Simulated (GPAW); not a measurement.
An input for GPAW 26.7.0 (ZnCu2SnS4 (I-4)):

```python
import json
import numpy as np
from gpaw.mpi import world
from gpaw import GPAW

path = [[0.000000, 0.000000, 0.000000],
    [0.000000, 0.000000, 0.062500],
    [0.000000, 0.000000, 0.125000],
    [0.000000, 0.000000, 0.187500],
    [0.000000, 0.000000, 0.250000],
    [0.000000, 0.000000, 0.312500],
    [0.000000, 0.000000, 0.375000],
    [0.000000, 0.000000, 0.437500],
    [0.000000, 0.000000, 0.500000],
    [0.031250, 0.031250, 0.468750],
    [0.062500, 0.062500, 0.437500],
    [0.093750, 0.093750, 0.406250],
    [0.125000, 0.125000, 0.375000],
    [0.156250, 0.156250, 0.343750],
    [0.187500, 0.187500, 0.312500],
    [0.218750, 0.218750, 0.281250],
    [0.250000, 0.250000, 0.250000],
    [0.218750, 0.281250, 0.218750],
    [0.187500, 0.312500, 0.187500],
    [0.156250, 0.343750, 0.156250],
    [0.125000, 0.375000, 0.125000],
    [0.093750, 0.406250, 0.093750],
    [0.062500, 0.437500, 0.062500],
    [0.031250, 0.468750, 0.031250],
    [0.000000, 0.500000, 0.000000],
    [0.000000, 0.437500, 0.000000],
    [0.000000, 0.375000, 0.000000],
    [0.000000, 0.312500, 0.000000],
    [0.000000, 0.250000, 0.000000],
    [0.000000, 0.187500, 0.000000],
    [0.000000, 0.125000, 0.000000],
    [0.000000, 0.062500, 0.000000],
    [0.000000, 0.000000, 0.000000],
    [0.062500, 0.062500, -0.062500],
    [0.125000, 0.125000, -0.125000],
    [0.187500, 0.187500, -0.187500],
    [0.250000, 0.250000, -0.250000],
    [0.312500, 0.312500, -0.312500],
    [0.375000, 0.375000, -0.375000],
    [0.437500, 0.437500, -0.437500],
    [0.500000, 0.500000, -0.500000],
    [0.476590, 0.523410, -0.476590],
    [0.453179, 0.546821, -0.453179],
    [0.429769, 0.570231, -0.429769],
    [0.406358, 0.593642, -0.406358],
    [0.382948, 0.617052, -0.382948],
    [0.359538, 0.640462, -0.359538],
    [0.336127, 0.663873, -0.336127],
    [0.312717, 0.687283, -0.312717],
    [-0.312717, 0.312717, 0.312717],
    [-0.273627, 0.273627, 0.273627],
    [-0.234538, 0.234538, 0.234538],
    [-0.195448, 0.195448, 0.195448],
    [-0.156358, 0.156358, 0.156358],
    [-0.117269, 0.117269, 0.117269],
    [-0.078179, 0.078179, 0.078179],
    [-0.039090, 0.039090, 0.039090],
    [0.000000, 0.000000, 0.000000],
    [0.000000, 0.000000, 0.500000],
    [-0.015679, 0.015679, 0.500000],
    [-0.031358, 0.031358, 0.500000],
    [-0.047038, 0.047038, 0.500000],
    [-0.062717, 0.062717, 0.500000],
    [-0.078396, 0.078396, 0.500000],
    [-0.094075, 0.094075, 0.500000],
    [-0.109754, 0.109754, 0.500000],
    [-0.125434, 0.125434, 0.500000],
    [0.500000, 0.500000, -0.125434],
    [0.500000, 0.500000, -0.172254],
    [0.500000, 0.500000, -0.219075],
    [0.500000, 0.500000, -0.265896],
    [0.500000, 0.500000, -0.312717],
    [0.500000, 0.500000, -0.359538],
    [0.500000, 0.500000, -0.406358],
    [0.500000, 0.500000, -0.453179],
    [0.500000, 0.500000, -0.500000]]
calc = GPAW('gs.gpw').fixed_density(kpts=path,
    symmetry='off',
    nbands=46,
    convergence={'bands': 42},
    txt='bands.txt')
res = {}
kpts = calc.get_ibz_k_points()
res['kpts'] = kpts
res['eigenvalues'] = [calc.get_eigenvalues(kpt=k) for k in range(len(kpts))]
res['n_electrons'] = calc.get_number_of_electrons()

if world.rank == 0:
    with open('result.json', 'w') as f:
        json.dump(res, f, default=lambda x: x.tolist())
```

```sh
mpirun -n 8 gpaw python run.py
```

Question: Estimate wall time and host memory on 8 MPI ranks of Arm Neoverse V1, shared host.

It took 3.2 min; on shared hardware allow 95 s to 6.3 min. Peak host memory was 2.8 GiB.

[Paths, hosts, dates, memory and timing lines, banners, echoed tables and standing remarks are left out of the program output.]

[Logs are printed without paths, hosts, clocks, repeated set-up lines and the standing remarks that a program may print on its own settings, such as how far it seeks lower states.]

[Runs of the session that timed out or met a known fault of the program may be left out.]

[Hosts, paths, dates, database ids (printed as entryN), source tags and the programs' standing remarks are cut or masked in the printed files.]
